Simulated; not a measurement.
# Simulated XPS, UPS and emission spectra of ZnS

What would valence photoemission of ZnS look like, and what sets its shape?

Program: an electronic-structure code. Level of theory: DFT, PBE, plane-wave PAW, default files, scalar-relativistic, in the first sound run; inputs show where later runs differ. Results are calculated unless marked as measured.

The database entry behind the starting cell differs from later determinations by our own check (about 0.4 % short), so it need not match the best structure at ambient conditions.

**1. The starting structure**

The structure is hexagonal, space group P6_3mc (No. 186). Conventional cell: a = 3.811 Å, b = 3.811 Å, c = 6.234 Å, α = 90.00°, β = 90.00°, γ = 120.00°. Nearest to Zn lie 4 S at 2.31 to 2.40 Å. Nearest to S lie 4 Zn at 2.31 to 2.40 Å. Farther neighbours and most contacts between anions are not listed.

**2. Self-consistent run, DOS and bands**

First the ground state, then the DOS by atom and shell, which the cross sections turn into spectra. The DOS is taken on a denser mesh than the density.

The input, input.yaml:

```yaml
crystal:
  lattice:
    - [3.811, 0.0, 0.0]
    - [-1.9055, 3.3004228138, 0.0]
    - [0.0, 0.0, 6.234]
  atoms:
    - { symbol: Zn, position: [0.6666666667, 0.3333333333, 0.5] }
    - { symbol: Zn, position: [0.3333333333, 0.6666666667, 0.0] }
    - { symbol: S, position: [0.6666666667, 0.3333333333, 0.885] }
    - { symbol: S, position: [0.3333333333, 0.6666666667, 0.385] }
kpoints:
  mp_grid: { grid: [12, 12, 4] }
  band_path:
    path:
      - [[0.0, 0.0, 0.0], [0.5, 0.0, 0.0], [0.333333, 0.333333, 0.0], [0.0, 0.0, 0.0], [0.0, 0.0, 0.5], [0.5, 0.0, 0.5], [0.333333, 0.333333, 0.5], [0.0, 0.0, 0.5]]
      - [[0.5, 0.0, 0.5], [0.5, 0.0, 0.0]]
      - [[0.333333, 0.333333, 0.5], [0.333333, 0.333333, 0.0]]
    npoints: 10
scf:
  occupations: { method: fermi_dirac, width: 0.02 }
  n_extra_bands: 12
hamiltonian:
  xc: pbe
  pseudopotentials: { kind: paw }
output:
  forces: true
  stress: true
  dos:
    projected: true
    de: 0.05
    e_range: [-28, 12]
    nscf_kmesh: { grid: [12, 12, 8] }
  fatbands: true
  write_density: true
  write_potential: true
  elf: true
  volumetric_format: npy
```

Launch:

```bash
dft run input.yaml --threads 2 --pin off --max-ram 4096MiB --backend cpu --events-out ev --progress --plain --runs-dir out
```

Numbers of over 12 decimals in the logs are rounded to 6 here.

Log:

```text
scf.n_extra_bands = 12 over 18 filled bands (N_el = 36.0): the run solves 30 bands
Engine: dft, aarch64-unknown-linux-gnu
Pseudopotentials: kind: paw
Pseudopotential: Zn, paw, valence charge 12, recommended cutoff 420 eV (normal), Zn.paw
Pseudopotential: S, paw, valence charge 6, recommended cutoff 420 eV (normal), S.paw
Functional definition: PBE
  parameter kappa = 0.804
  parameter beta = 0.066725
  exchange = pbe_x(kappa = kappa, mu = beta*pi^2/3)
  correlation = pbe_c(beta = beta)
Crystal: 4 atoms, lattice volume = 78.411 Å³
Basis set: ecut = 420 eV, 1521 PW (Γ), exchange–correlation on 54×54×90 points (8 copies of the dense FFT grid, shifted against one another)
Bands: 30, of which v1, the nominal top of the filled ones, is band 18 counted from 1 (17 counted from 0)
Symmetry: 12 space group operations
Space group: P63mc (ITA 186), of the structure as read, at distance tolerance 4.3e-5 Å
k-points: 57 of 576 (time reversal used)
Non-local potential: Zn, projectors of the file, l = 0: 2, l = 1: 2, l = 2: 3, l = 3: 1
Non-local potential: S, projectors of the file, l = 0: 2, l = 1: 2, l = 2: 2
PAW form: soft (Blöchl's): semilocal exchange-correlation on the pseudo side does not see the compensation charge
PAW one-centre angular grid: Zn, 590 points (default); XC on 64 Gauss nodes
PAW one-centre angular grid: S, 110 points (default); XC on 64 Gauss nodes
Initial density: superposition of atomic densities (neutral atoms: chi_scale 0, normalization atom), corrected by the library's trained network
Initial wavefunctions: pseudopotential atomic-orbital guess
Functional: x = pbe(κ = 0.804, μ = 0.219515), c = pbe(β = 0.066725)
SCF iter   1: F=—  HF=-8445.420553 eV  |F-HF|=—  |Δ(HF+E_count)|=         —  Δρ=4.80e-4  dr2=1.13e-4  ethr=1.77e-3  ⟨swp⟩=6.4  Hψ=8572  notcnv=0  defer=43
preconditioner: auto → Resta (q_TF=auto, 2.396 Å⁻¹)  ε∞=4.2  [insulator: Δε(μ)=2.243 eV  Ē_g=13.959 eV  σ=0.020 eV  W_gap=1.00  n_scr=22 (ndim 8)  ℏωp=25.2 eV  f_vac=0.040  D(μ)=0.00/eV (n_scr^D=0)  ε∞_Penn≈4.2]
SCF iter   2: F=—  HF=-8445.420685 eV  |F-HF|=—  |Δ(HF+E_count)|=   1.32e-4  Δρ=5.27e-4  dr2=1.85e-4  ethr=3.13e-7  ⟨swp⟩=2.6  Hψ=3474  notcnv=0  defer=200
SCF iter   3: F=—  HF=-8445.420710 eV  |F-HF|=—  |Δ(HF+E_count)|=   2.47e-5  Δρ=2.35e-4  dr2=4.24e-5  ethr=3.13e-7  ⟨swp⟩=2.6  Hψ=2388  notcnv=0  defer=200
SCF iter   4: F=—  HF=-8445.420693 eV  |F-HF|=—  |Δ(HF+E_count)|=   1.74e-5  Δρ=1.19e-4  dr2=1.07e-5  ethr=1.18e-7  ⟨swp⟩=2.0  Hψ=2413  notcnv=0  defer=200
SCF iter   5: F=—  HF=-8445.420688 eV  |F-HF|=—  |Δ(HF+E_count)|=   4.23e-6  Δρ=3.77e-5  dr2=9.46e-7  ethr=2.97e-8  ⟨swp⟩=2.0  Hψ=2299  notcnv=0  defer=200
SCF iter   6: F=-8445.420689 eV  HF=-8445.420689 eV  |F-HF|=2.01e-8  |Δ(HF+E_count)|=   3.49e-7  Δρ=1.25e-5  dr2=9.04e-8  ethr=2.78e-10  ⟨swp⟩=10.6  Hψ=11915  notcnv=0
SCF 1 converged in 6 iterations: F = -8445.420689 eV  dr2 = 9.04e-8
  greatest PAW one-centre occupation: 0.984 electrons in one spin orbital (limit 2), on the Zn atom at site 1 (counted from 0), in its partial waves of l = 2
NSCF: frozen V_eff on 93 k-points
NSCF: frozen V_eff on 95 k-points
SCF converged after 6 iterations
Free energy (F): -8445.420689 eV
Harris-Foulkes:  -8445.420689 eV  (|F-HF|=2.01e-8)
Internal energy: -8445.420689 eV  (E = F + TS)
E sigma→0 (E₀):  -8445.420689 eV
Fermi energy:    6.999427 eV
--- Per-component energies (eV) ---
  E_band       = 12.305314
  E_kinetic    = 477.239234
  E_local      = -4081.364046  (includes V_loc(G=0)·N_el)
  E_nonlocal   = 1285.433815
  E_hartree    = 1707.465892
  E_xc         = -469.097590
  E_vxc        = -279.502758  (∫ρ·V_xc dr)
  E_paw        = -4856.933833  (= ΣΔE_a)
  E_vpaw       = -804.425812  (= ΣTr[D̂ρ^β])
  E_aug_tail   = -0.000743  (compensation charges beyond the density's cutoff)
  E_ewald      = -2508.163419
  E_smearing   = -0.000000  (= −TS)
  E_closure    = 0.000000  (closes the sum)
  Σ components = -8445.420689   (vs F -8445.420689, Δ=0.00e0)
--- Forces (eV/Å), atoms counted from 1 ---
  atom   1  Zn    -0.00000000     0.00000000     0.31931900
  atom   2  Zn     0.00000000    -0.00000000     0.31931900
  atom   3  S     -0.00000000     0.00000000    -0.31932794
  atom   4  S      0.00000000    -0.00000000    -0.31932794
  max |Σ_I F_I| component: 1.79e-5 eV/Å
--- Stress (GPa, compression-positive) ---
        3.004981       0.000000       0.000000
        0.000000       3.004981       0.000000
        0.000000       0.000000       0.980615
  P = ⅓ Tr σ = 2.3302 GPa (23.302 kbar)
--- Band table (eV; the first three rows and the last of 57) ---
  k-point 0: bands = [... 14 lower, 5.0086, 5.8550, 5.8550, 5.8659, 8.1135, 8.8580, 12.1423, 12.1423, ... 8 higher]
  k-point 1: bands = [... 14 lower, 5.1240, 5.1240, 5.7214, 5.7214, 8.9904, 9.0229, 12.1081, 12.2296, ... 8 higher]
  k-point 2: bands = [... 14 lower, 5.4137, 5.4137, 5.4137, 5.4137, 9.3739, 9.3739, 12.5690, 12.5690, ... 8 higher]
  k-point 56: bands = [... 14 lower, 2.7566, 2.7566, 4.6120, 4.6120, 10.3982, 10.3982, 12.3351, 12.3351, ... 8 higher]
```

Wall time 23 s (2 threads of Arm Neoverse V1, shared host); peak memory 0.43 GiB; 47 s of CPU time.

This step gave:

* free energy: -8445.4207 eV
* Fermi energy: 6.999 eV
* symmetry operations: 12
* pressure: 2.330 GPa
* gap on the k-mesh: 2.248 eV
* zero of energy: valence-band maximum
* share of occupied states in no projected shell: 0.0106 of the occupied states in the window
* gap on the path: 2.248 eV
* least direct gap on the path: 2.248 eV
* valence top on path: 0 eV

Electronic bands along the path, in eV, zero at the valence-band maximum; v1 is the highest filled band, c1 the lowest empty one:

| point | v4 | v3 | v2 | v1 | c1 | c2 | c3 | c4 |
| --- | --- | --- | --- | --- | --- | --- | --- | --- |
| Γ | -0.86 | -0.01 | -0.01 | 0.00 | 2.25 | 2.99 | 6.28 | 6.28 |
| halfway | -2.25 | -1.62 | -0.54 | -0.51 | 3.94 | 4.04 | 5.95 | 6.52 |
| M | -3.15 | -2.25 | -1.56 | -0.98 | 3.61 | 4.26 | 5.17 | 7.11 |
| halfway | -3.27 | -2.65 | -1.74 | -1.61 | 4.78 | 4.83 | 5.20 | 7.08 |
| K | -3.87 | -2.21 | -2.21 | -2.21 | 4.47 | 5.91 | 5.91 | 7.88 |
| halfway | -2.73 | -2.02 | -0.92 | -0.68 | 4.42 | 4.95 | 5.68 | 6.00 |
| Γ | -0.86 | -0.01 | -0.01 | 0.00 | 2.25 | 2.99 | 6.28 | 6.28 |
| halfway | -0.74 | -0.74 | -0.14 | -0.14 | 3.12 | 3.16 | 6.24 | 6.36 |
| A | -0.45 | -0.45 | -0.45 | -0.45 | 3.51 | 3.51 | 6.70 | 6.70 |
| halfway | -1.65 | -1.65 | -1.10 | -1.10 | 4.30 | 4.30 | 5.74 | 5.74 |
| L | -1.66 | -1.66 | -1.53 | -1.53 | 3.61 | 3.61 | 5.13 | 5.13 |
| halfway | -2.48 | -2.48 | -1.33 | -1.33 | 4.22 | 4.22 | 5.78 | 5.78 |
| H | -3.11 | -3.11 | -1.25 | -1.25 | 4.53 | 4.53 | 6.47 | 6.47 |
| halfway | -1.69 | -1.69 | -1.48 | -1.48 | 4.76 | 4.76 | 5.78 | 5.78 |
| A | -0.45 | -0.45 | -0.45 | -0.45 | 3.51 | 3.51 | 6.70 | 6.70 |
| jump to L | -1.66 | -1.66 | -1.53 | -1.53 | 3.61 | 3.61 | 5.13 | 5.13 |
| halfway | -2.53 | -2.08 | -1.30 | -1.20 | 3.53 | 3.77 | 5.66 | 5.94 |
| M | -3.15 | -2.25 | -1.56 | -0.98 | 3.61 | 4.26 | 5.17 | 7.11 |
| jump to H | -3.11 | -3.11 | -1.25 | -1.25 | 4.53 | 4.53 | 6.47 | 6.47 |
| halfway | -3.65 | -2.50 | -1.73 | -1.73 | 5.06 | 5.23 | 5.23 | 7.42 |
| K | -3.87 | -2.21 | -2.21 | -2.21 | 4.47 | 5.91 | 5.91 | 7.88 |

Of the projections kept (Zn s, Zn d, S s, S p, not projected), the largest for each band there; the rest of the weight can lie on other orbitals:

| point | v4 | v3 | v2 | v1 | c1 | c2 | c3 | c4 |
| --- | --- | --- | --- | --- | --- | --- | --- | --- |
| Γ | S p 0.87 | S p 0.89 | S p 0.89 | S p 0.90 | Zn s 0.63 | Zn s 0.56 | not projected 0.99 | not projected 0.99 |
| M | S p 0.86 | S p 0.91 | S p 0.85 | S p 0.89 | not projected 0.55 | Zn s 0.53 | not projected 0.92 | not projected 0.98 |
| K | S p 0.91 | S p 0.85 | S p 0.87 | S p 0.87 | not projected 0.97 | Zn s 0.55 | Zn s 0.55 | not projected 0.99 |
| Γ | S p 0.87 | S p 0.89 | S p 0.89 | S p 0.90 | Zn s 0.63 | Zn s 0.56 | not projected 0.99 | not projected 0.99 |
| A | S p 0.88 | S p 0.88 | S p 0.88 | S p 0.88 | Zn s 0.49 | Zn s 0.49 | not projected 0.98 | not projected 0.98 |
| L | S p 0.89 | S p 0.89 | S p 0.87 | S p 0.87 | not projected 0.51 | not projected 0.51 | not projected 0.79 | not projected 0.79 |

The DOS has structure finer than the step of the table below, so its rows give means over 1 eV, whole bins alone (the curve runs from -14.7 to 11.1 eV). Peaks (eV: height): total -12.0: 9.22, -6.3: 34.2, -5.9: 32.3, 5.7: 5.46; Zn 3d -6.3: 29.4, -5.9: 31.9; S 3p -6.3: 4.26, -4.7: 2.27, -1.2: 4.53, 4.3: 0.668; S 3s -12.0: 8.49; Zn 4s -12.3: 0.567, -4.7: 1.05, 4.3: 1.39, 5.7: 0.788.

* holds the states left over by the projection beside any projected weight of its own. The DOS by E, zero at the valence-band maximum; means over each step; values in states/eV/cell:

| E (eV) | total | Zn 3d | S 3p | S 3s | Zn 4s | Zn 4p* |
| --- | --- | --- | --- | --- | --- | --- |
| -14 | 0 | 0 | 0 | 0 | 0 | 0 |
| -13 | 0.799 | 0.0120 | 0.00618 | 0.580 | 0.199 | 0 |
| -12 | 3.20 | 0.142 | 0.0135 | 2.80 | 0.232 | 0.00290 |
| -11 | 0 | 0 | 0 | 0 | 0 | 0 |
| -10 | 0 | 0 | 0 | 0 | 0 | 0 |
| -9 | 0 | 0 | 0 | 0 | 0 | 0 |
| -8 | 0 | 0 | 0 | 0 | 0 | 0 |
| -7 | 0 | 0 | 0 | 0 | 0 | 0 |
| -6 | 19.7 | 18.1 | 1.29 | 0.0648 | 0.218 | 0.0301 |
| -5 | 1.68 | 0.494 | 0.785 | 0.0386 | 0.350 | 0.0128 |
| -4 | 1.73 | 0.341 | 0.954 | 0.109 | 0.297 | 0.0282 |
| -3 | 1.89 | 0.214 | 1.45 | 0.0638 | 0.107 | 0.0595 |
| -2 | 3.12 | 0.273 | 2.62 | 0.0370 | 0.0621 | 0.119 |
| -1 | 3.42 | 0.292 | 2.98 | 0.0127 | 0.0198 | 0.119 |
| 0 | 0.409 | 0.0384 | 0.360 | 4.9e-4 | 5.4e-4 | 0.00881 |
| 1 | 0 | 0 | 0 | 0 | 0 | 0 |
| 2 | 0.00130 | 0 | 7.0e-5 | 4.3e-4 | 7.9e-4 | 9.6e-6 |
| 3 | 0.136 | 5.1e-4 | 0.0216 | 0.0260 | 0.0716 | 0.0165 |
| 4 | 2.53 | 0.00841 | 0.435 | 0.156 | 0.945 | 0.988 |
| 5 | 1.71 | 0.00549 | 0.298 | 0.0398 | 0.494 | 0.878 |
| 6 | 3.10 | 0.00764 | 0.288 | 0.0283 | 0.403 | 2.37 |
| 7 | 2.86 | 0.00476 | 0.128 | 0.00782 | 0.147 | 2.57 |
| 8 | 2.34 | 0.00411 | 0.0819 | 0.00771 | 0.0998 | 2.14 |
| 9 | 2.56 | 0.00348 | 0.0844 | 0.00559 | 0.125 | 2.35 |
| 10 | 1.64 | 0.00186 | 0.0296 | 0.00168 | 0.0316 | 1.58 |

Sums over each group's atoms; a table of it gives point samples, which can step over narrow peaks. DOS of the group against E, zero at the valence-band maximum; values in states/eV:

| E (eV) | Zn1: Zn 3d | S3: S 3p | S3: S 3s | Zn1: Zn 4s |
| --- | --- | --- | --- | --- |
| -14 | 0 | 0 | 0 | 0 |
| -13 | 0.00480 | 0.00376 | 0.479 | 0.220 |
| -12 | 0.336 | 0.0171 | 5.84 | 0.198 |
| -11 | 0 | 0 | 0 | 0 |
| -10 | 0 | 0 | 0 | 0 |
| -9 | 0 | 0 | 0 | 0 |
| -8 | 0 | 0 | 0 | 0 |
| -7 | 0 | 0 | 0 | 0 |
| -6 | 21.2 | 1.37 | 0.0166 | 0.226 |
| -5 | 0.127 | 0.353 | 0.00798 | 0.151 |
| -4 | 0.333 | 0.873 | 0.117 | 0.271 |
| -3 | 0.227 | 1.60 | 0.0645 | 0.117 |
| -2 | 0.262 | 2.53 | 0.0357 | 0.0598 |
| -1 | 0.301 | 3.04 | 0.00946 | 0.0147 |
| 0 | 0.0154 | 0.143 | 2.4e-5 | 3.2e-5 |
| 1 | 0 | 0 | 0 | 0 |
| 2 | 0 | 0 | 0 | 0 |
| 3 | 3.4e-4 | 0.0130 | 0.0217 | 0.0488 |
| 4 | 0.00931 | 0.466 | 0.178 | 1.03 |
| 5 | 0.00408 | 0.262 | 0.0197 | 0.412 |
| 6 | 0.00582 | 0.225 | 0.0279 | 0.331 |
| 7 | 0.00548 | 0.139 | 0.00927 | 0.153 |
| 8 | 0.00359 | 0.0700 | 0.00699 | 0.0859 |
| 9 | 0.00308 | 0.0745 | 0.00488 | 0.113 |
| 10 | 0.00193 | 0.0262 | 0.00166 | 0.0242 |

This run's widths, added to any smearing of the DOS itself: Gaussian 0.15 eV, Lorentzian 0.1 eV plus 0.08 an eV of depth. Table of intensity by binding energy, zero at the valence-band maximum; values in % of the maximum within 13 eV:

| binding energy (eV) | 100 eV | 1486.7 eV | 5950 eV |
| --- | --- | --- | --- |
| -1.0 | 0.346 | 0.398 | 0.634 |
| -0.5 | 0.445 | 0.519 | 0.831 |
| 0.0 | 0.899 | 1.11 | 1.80 |
| 0.5 | 2.91 | 3.80 | 6.31 |
| 1.0 | 5.62 | 7.49 | 12.8 |
| 1.5 | 6.26 | 8.41 | 15.0 |
| 2.0 | 5.19 | 6.96 | 13.1 |
| 2.5 | 4.83 | 6.44 | 12.7 |
| 3.0 | 4.50 | 5.89 | 12.2 |
| 3.5 | 4.62 | 5.86 | 12.5 |
| 4.0 | 6.41 | 7.95 | 17.4 |
| 4.5 | 9.78 | 11.8 | 24.6 |
| 5.0 | 15.1 | 16.1 | 22.8 |
| 5.5 | 48.8 | 49.2 | 51.7 |
| 6.0 | 99.7 | 99.7 | 99.7 |
| 6.5 | 50.5 | 50.7 | 51.8 |
| 7.0 | 13.6 | 13.8 | 14.7 |
| 7.5 | 5.88 | 6.04 | 6.97 |
| 8.0 | 3.28 | 3.46 | 4.54 |
| 8.5 | 2.11 | 2.33 | 3.65 |
| 9.0 | 1.50 | 1.77 | 3.47 |
| 9.5 | 1.14 | 1.52 | 3.83 |
| 10.0 | 0.941 | 1.49 | 4.87 |
| 10.5 | 0.861 | 1.74 | 7.18 |
| 11.0 | 0.940 | 2.57 | 12.7 |
| 11.5 | 1.39 | 5.06 | 27.7 |
| 12.0 | 2.34 | 9.92 | 56.8 |
| 12.5 | 2.03 | 8.91 | 51.9 |
| 13.0 | 1.15 | 4.85 | 28.2 |
| 13.5 | 0.648 | 2.40 | 13.5 |
| 14.0 | 0.425 | 1.35 | 7.15 |
| 14.5 | 0.315 | 0.876 | 4.39 |

Maxima picked by a test of local sharpness, so broad peaks and shoulders can be missing; peaks within 0.45 eV of a curve's cut are left out. Valence peaks, by row:

| photon energy (eV) | binding energy (eV) | height (% of the maximum within 13 eV) | main shell | its share (%) |
| --- | --- | --- | --- | --- |
| 100 | 6.015 | 100 | Zn 3d | 98.88 |
| 100 | 1.265 | 6.949 | S 3p | 54.78 |
| 1487 | 12.16 | 10.56 | S 3s | 87.37 |
| 1487 | 6.015 | 100 | Zn 3d | 97.69 |
| 1487 | 1.265 | 9.341 | S 3p | 63.71 |
| 5950 | 12.16 | 60.93 | S 3s | 92.06 |
| 5950 | 6.015 | 100 | Zn 3d | 91.37 |
| 5950 | 4.665 | 25.98 | Zn 4s | 41 |
| 5950 | 1.265 | 16.3 | S 3p | 69.35 |

The intensity has structure finer than the step of the table below, so its rows give means over 1 eV, whole bins alone (the curve runs from -14.7 to 1.41 eV). Peaks (eV: height): Zn L-alpha -6.0: 99.9; S K-beta -1.4: 99.8; S K-beta, E along x -1.5: 93.2; S K-beta, E along y -1.5: 93.2; S K-beta, E along z -1.3: 115.

Shapes are the site's partial DOS without matrix elements, which overweights lines from ligand s bands. The intensity by emission energy less the core level's binding energy, zero at the valence-band maximum; means over each step; values in % of the unpolarised maximum:

| emission energy less the core level's binding energy (eV) | Zn L-alpha | S K-beta | S K-beta, E along x | S K-beta, E along y | S K-beta, E along z | S L2,3 |
| --- | --- | --- | --- | --- | --- | --- |
| -14 | 0.729 | 0.521 | 0.528 | 0.528 | 0.509 | 11.6 |
| -13 | 1.15 | 0.750 | 0.757 | 0.757 | 0.735 | 47.0 |
| -12 | 1.65 | 0.946 | 0.958 | 0.958 | 0.922 | 82.6 |
| -11 | 1.80 | 1.05 | 1.07 | 1.07 | 1.01 | 22.5 |
| -10 | 2.51 | 1.40 | 1.44 | 1.44 | 1.33 | 6.71 |
| -9 | 4.36 | 2.17 | 2.24 | 2.24 | 2.03 | 3.19 |
| -8 | 9.84 | 4.19 | 4.37 | 4.37 | 3.82 | 1.93 |
| -7 | 35.9 | 13.2 | 14.0 | 14.0 | 11.6 | 1.52 |
| -6 | 88.5 | 27.1 | 28.2 | 28.2 | 25.0 | 3.34 |
| -5 | 37.1 | 29.4 | 30.0 | 30.0 | 28.4 | 3.82 |
| -4 | 12.5 | 38.1 | 38.6 | 38.6 | 37.2 | 5.78 |
| -3 | 6.69 | 53.2 | 53.3 | 53.3 | 52.9 | 4.09 |
| -2 | 5.13 | 83.3 | 84.6 | 84.6 | 80.6 | 2.55 |
| -1 | 4.05 | 83.4 | 78.3 | 78.3 | 93.5 | 1.13 |
| 0 | 1.91 | 25.9 | 25.2 | 25.2 | 27.4 | 0.349 |

Sums over each group's atoms; left-over states aren't shared out by site. Site centres, by row:

| group | element | shell | occupied states | centre of occupied part (eV) | centre up to the window's top (eV) |
| --- | --- | --- | --- | --- | --- |
| Zn1 | Zn | 4s | 1.484 | -6.778 | 0.6097 |
| Zn1 | Zn | 3d | 19.95 | -5.836 | -5.813 |
| S3 | S | 3s | 3.706 | -11.51 | -10.4 |
| S3 | S | 3p | 10.47 | -2.735 | -1.754 |

ELF in the ac plane at fractional y = 0.333, with atoms of Zn and S within 0.2 Å of it. It is the smooth field of the valence electrons, not physical close to the nuclei.

Ten even steps from '_' (0.00) to '@' (0.86), each cell a mean:
```
==::..::--##@@@@%%**##@@@@%%
++::..::==%%@@@@++..--##@@@@
++::..::==%%@@%%--__..##@@@@
++::....==##@@@@##++**%%@@%%
==..__..--**%%@@@@@@@@@@@@##
::______..==**%%@@@@@@@@##++
..________::--++++++++++==::
__________....::::::::::::..
..................__........
::--==----::::..________....
--++****==::::__________..::
++######**--::..________..::
**%%%%%%##==::....____..::--
##%%%%%%##++--::::::::::::==
**######**++--..........::==
++******++--::............--
--======--::..____________..
..::::::....________________
............__............__
............::==++++++==--::
::......::--++##%%%%%%%%**==
--::....::++%%@@@@@@@@@@%%**
```
Columns run along a (3.8 Å), rows up along c (6.2 Å). Atoms in or near the plane, at fractional coordinates: Zn at (0.67, 0.50), S at (0.67, 0.88).

Electrostatic potential energy in the ac plane at fractional y = 0.333, with atoms of Zn and S within 0.2 Å of it. With pseudopotentials it is smooth inside the atoms' cores, unlike the true potential.

Ten even steps from '0' (-33 eV) to '9' (10 eV), each cell a mean:
```
98889873000268
99999861021048
99999861021048
99999972000158
99999986322589
99999998777899
99999999888899
99999998666789
99999985322478
99999862000158
99999851000147
99999862000148
99889874211368
99889987545689
99999999888899
99999999999999
99999999999999
99999999999999
99999999999999
99999999999999
99889999888899
98889987545689
```
Columns run along a (3.8 Å; values clipped at the 3rd and 97th percentile), rows up along c (6.2 Å). Atoms in or near the plane, at fractional coordinates: Zn at (0.67, 0.50), S at (0.67, 0.88).

Valence density in the ac plane at fractional y = 0.333, with atoms of Zn and S within 0.2 Å of it. It is the smooth field of the valence electrons, not physical close to the nuclei.

Ten steps, logarithmic in the rise over the least value, from '_' (0 e/Å³) to '@' (34 e/Å³), each cell a mean:
```
..______....::::--::--::::..
..______....::--::..::--::..
..________..::--::..::::::..
__________..::::--::::::::..
____________..::::----::....
____________....::::::....__
______________..........____
______________....::....____
____________..::--==--::..__
____________..--**%%##==::..
__________....==%%@@@@**::..
..............==##%%%%++::..
..............::==++++--....
..................::::......
__........__________________
____________________________
____________________________
____________________________
____________________________
____________________________
______________............__
__________....::::::::::....
```
Columns run along a (3.8 Å), rows up along c (6.2 Å). Atoms in or near the plane, at fractional coordinates: Zn at (0.67, 0.50), S at (0.67, 0.88).

Recipe: projected DOS times atomic cross section and asymmetry factor (unpolarised light, 45° from the beam), occupied states only, Fermi edge at 77 K, a Lorentzian width of 0.1 eV growing by 0.08 eV per eV of binding energy, and a resolution of 0.15 eV. Curves are cut 10 eV under the photon energy, above any shell that the free atom's threshold puts out of reach, or at the lower edge of the window: 14.7 eV at 100 eV, 14.7 eV at 1486.7 eV and 14.7 eV at 5950 eV. A star in tables and legends marks shells that hold the states left over by the projection (1.1 % of the filled ones), a stand-in for orbitals that the files don't project on. Matrix elements of the solid and inelastic losses aren't modelled, nor non-dipole terms, which matter above 3 keV.

(Continued in part 2 of 3.)

[Logs are printed without paths, hosts, clocks, repeated set-up lines and the standing remarks that a program may print on its own settings, such as how far it seeks lower states.]

[Hosts, paths, dates, database ids (printed as entryN), source tags and the programs' standing remarks are cut or masked in the printed files.]

[Maps of the electrostatic potential energy from the program leave out the sawtooth potential of an applied field or a dipole correction, so their vacuum need not be flat; work functions include it.]

[Peak lists hold at most the 14 tallest peaks of each spectrum; further lines can be left out.]
